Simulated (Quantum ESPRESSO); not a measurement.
# Valence-band k·p constants L, M, N of silicon and the hole masses along [110]

The top of silicon's valence band is threefold degenerate when spin-orbit coupling is left out, so a single effective mass can't describe it. Three constants can, and they fix the curvature in every direction. They are needed for models of hole transport, strained layers and quantum wells. The direction [110] matters because it is the usual channel direction of transistors on (001) wafers. Here the constants are taken from the masses along [100] and [111], and the masses along [110] follow.

## The matrix for a threefold level

Let x, y, z be the three p-like states at Γ, with energy E_v. The crystal has inversion symmetry and the three states have the same parity, so k·p has no matrix elements among them and no term linear in k appears. To second order in k·p, the hole energies are ħ²/2m₀ times the eigenvalues of

H_ij = −k² δ_ij + (2/m₀) Σ_n ⟨i|k·p|n⟩⟨n|k·p|j⟩ / (E_n − E_v)

where n runs over all other states at Γ. Terms of fourth order in k and spin-orbit coupling are dropped. Cubic symmetry leaves three independent constants:

H_xx = L k_x² + M (k_y² + k_z²)

H_xy = N k_x k_y

The other elements follow by cyclic exchange. The free-electron term −1 is absorbed in L and M. Each eigenvalue divided by k² is an inverse mass m₀/m.

- Along [100] the matrix is diagonal, with inverse masses L (single) and M (twofold).
- Along [111] all diagonal elements are equal, and so are all off-diagonal ones. The state (1,1,1) has (L + 2M + 2N)/3, and the two states across it have (L + 2M − N)/3. The difference of the two values is N.
- Along [110] the states (1,1,0) and (1,−1,0) have (L + M + N)/2 and (L + M − N)/2, and (0,0,1) has M.

The sum of the three inverse masses is L + 2M in every direction.

## Constants from four masses

The input masses are curvatures of computed bands, taken by finite differences over steps of one to a few hundredths of an inverse ångström. Superscripts on the masses name the direction.

| quantity | symbol | value | unit | origin |
| --- | --- | --- | --- | --- |
| hole mass along [100], single band | m_s^100 | 0.166 | m₀ | computed [1] |
| hole mass along [100], twofold band | m_d^100 | 0.260 | m₀ | computed [1] |
| hole mass along [111], single band | m_s^111 | 0.0936 | m₀ | computed [1] |
| hole mass along [111], twofold band | m_d^111 | 0.656 | m₀ | computed [1] |
| fundamental gap, indirect, from the Γ point to the point 0.84 of the way from Γ to X (context) | E_g | 0.466 | eV | computed [1] |
| measured gap of the crystal, as context (indirect optical gap from Tauc plot of Kubelka-Munk function) | E_g^exp | 1.12 | eV | measured [2] |

[1] Computed: Quantum ESPRESSO 7.5, DFT PBEsol, scalar-relativistic, plane waves, GBRV ultrasoft pseudopotentials.

[2] Measured: "Enhanced near-infrared absorber: two-step fabricated structured black silicon and its device application" (2018, PubMed Central 6179974); 300 K; absorptance spectroscopy with Tauc analysis; unstructured n-type silicon wafer, reference for black silicon; Extrapolated Tauc tangent of Kubelka-Munk function at room temperature; phonon-assisted absorption edge, not corrected for phonon or exciton energies; reference sample fo; not quite like for like: effective_parameter.

The [100] masses give two constants directly:

L = m₀/m_s¹⁰⁰ = 1/0.166 = 6.024

M = m₀/m_d¹⁰⁰ = 1/0.260 = 3.846

The [111] masses give the third:

N = m₀/m_s¹¹¹ − m₀/m_d¹¹¹ = 1/0.0936 − 1/0.656 = 9.159

Four masses determine three constants, so one check is left over, the trace:

along [100]: L + 2M = 6.024 + 2 × 3.846 = 13.72

along [111]: 1/0.0936 + 2/0.656 = 13.73

The two agree within the rounding of the masses.

## Masses along [110]

State (1,1,0):

m₀/m_a = (6.024 + 3.846 + 9.159)/2 = 9.515

m_a = m₀/9.515 = 0.105 m₀

State (1,−1,0):

m₀/m_b = (6.024 + 3.846 − 9.159)/2 = 0.356

State (0,0,1):

m₀/m_c = M = 3.846

The last mass is the twofold [100] mass again, 0.260 m₀. The second is heavy, roughly 2.8 m₀. Because it comes from a small difference of large numbers, its inverse is the better quantity to compare.

## The same constants with strong spin-orbit coupling

If spin-orbit splitting is large compared with the hole energy, the top is a fourfold level. With the spin axis along k, its heavy states contain only the two transverse p states, while its light states are two thirds longitudinal and one third transverse. Along [100] the inverse masses are therefore M and (2L + M)/3. In Luttinger's notation these are γ₁ − 2γ₂ and γ₁ + 2γ₂. Along [111] the heavy value is (L + 2M − N)/3 = γ₁ − 2γ₃. Hence, at unchanged gaps,

γ₁ = (L + 2M)/3 = (6.024 + 2 × 3.846)/3 = 4.57

γ₂ = (L − M)/6 = (6.024 − 3.846)/6 = 0.363

γ₃ = N/6 = 9.159/6 = 1.53

An isotropic band would need γ₂ = γ₃. Silicon is far from that, and its hole energy surfaces are strongly warped.

## Comparison with the computed [110] bands

The reference values are curvatures of the bands along [110] from the same level of calculation. They were not used to find L, M and N.

| quantity | by hand | reference | unit | hand value less reference |
| --- | --- | --- | --- | --- |
| inverse mass along [110], state (1,−1,0) | 0.356 | 0.370 (a) | – | −0.014 (−3.8 %) |
| inverse mass along [110], state (0,0,1) | 3.846 | 3.85 (a) | – | −0.0040 (−0.1 %) |
| inverse mass along [110], state (1,1,0) | 9.515 | 9.52 (a) | – | −0.0050 (−0.1 %) |

(a) Full calculation, as in [1].

All three agree within rounding. For the heavy band, the last digits of the input masses leave L uncertain by about 0.018 and M and N by about 0.007 each, so half their combination can move by about 0.016. The difference of 0.014 lies inside that.

The form of the matrix is exact by symmetry at small k, so the agreement shows that the curvatures were read in the quadratic range. It does not test the density functional.

## What the constants say about silicon

What belongs to silicon is the size of the constants. An s-like conduction state couples to x only through p_x and so feeds L. A p-like conduction triplet x′, y′, z′ couples x to z′ through p_y, and to y′ through p_z, and so feeds M. That L and M are of like size shows that neither kind of state dominates. This fits the known order of levels in silicon, where the two lie at similar energies at Γ.

The heavy [110] band has a cause of its own. For the state (1,−1,0) with k along [110], the paths through x and y to the s-like state cancel, and so do those to z′. With these conduction states alone, the inverse hole mass would be the free-electron value −1, and the band would curve upwards. The positive value found means that the remaining states, d-like ones among them, contribute about 1.4. The band is heavy because this contribution only slightly outweighs the free-electron term.

For the real crystal two reservations apply. First, the masses without spin-orbit coupling hold only at hole energies above the spin-orbit splitting, and fourth-order terms limit them from the other side. Close to the band edge the fourfold description is the right one.

Second, the functional makes gaps too small, which enlarges the k·p sums, so the real masses are likely somewhat larger. The fundamental gap, computed as 0.466 eV against 1.12 eV from optical measurement at 300 K, overstates this effect. It is indirect, whereas the sums contain only the much wider direct gaps at Γ.

Wall times in the study that this comes from, which may hold more runs than are used here (Quantum ESPRESSO's pw.x, PBEsol, Si, 2 atoms, cutoff 40 Ry), all on 4 MPI ranks of Arm Neoverse V1, shared host:

| run | k-mesh | wall time |
| --- | --- | --- |
| cell relaxation | 10×10×10 | 6.7 s |
| SCF | 10×10×10 | 2.6 s |
| bands at fixed density | – | 7.5 s |

Each time is that of one step. Some steps read the files of earlier runs, which need not all be listed here.
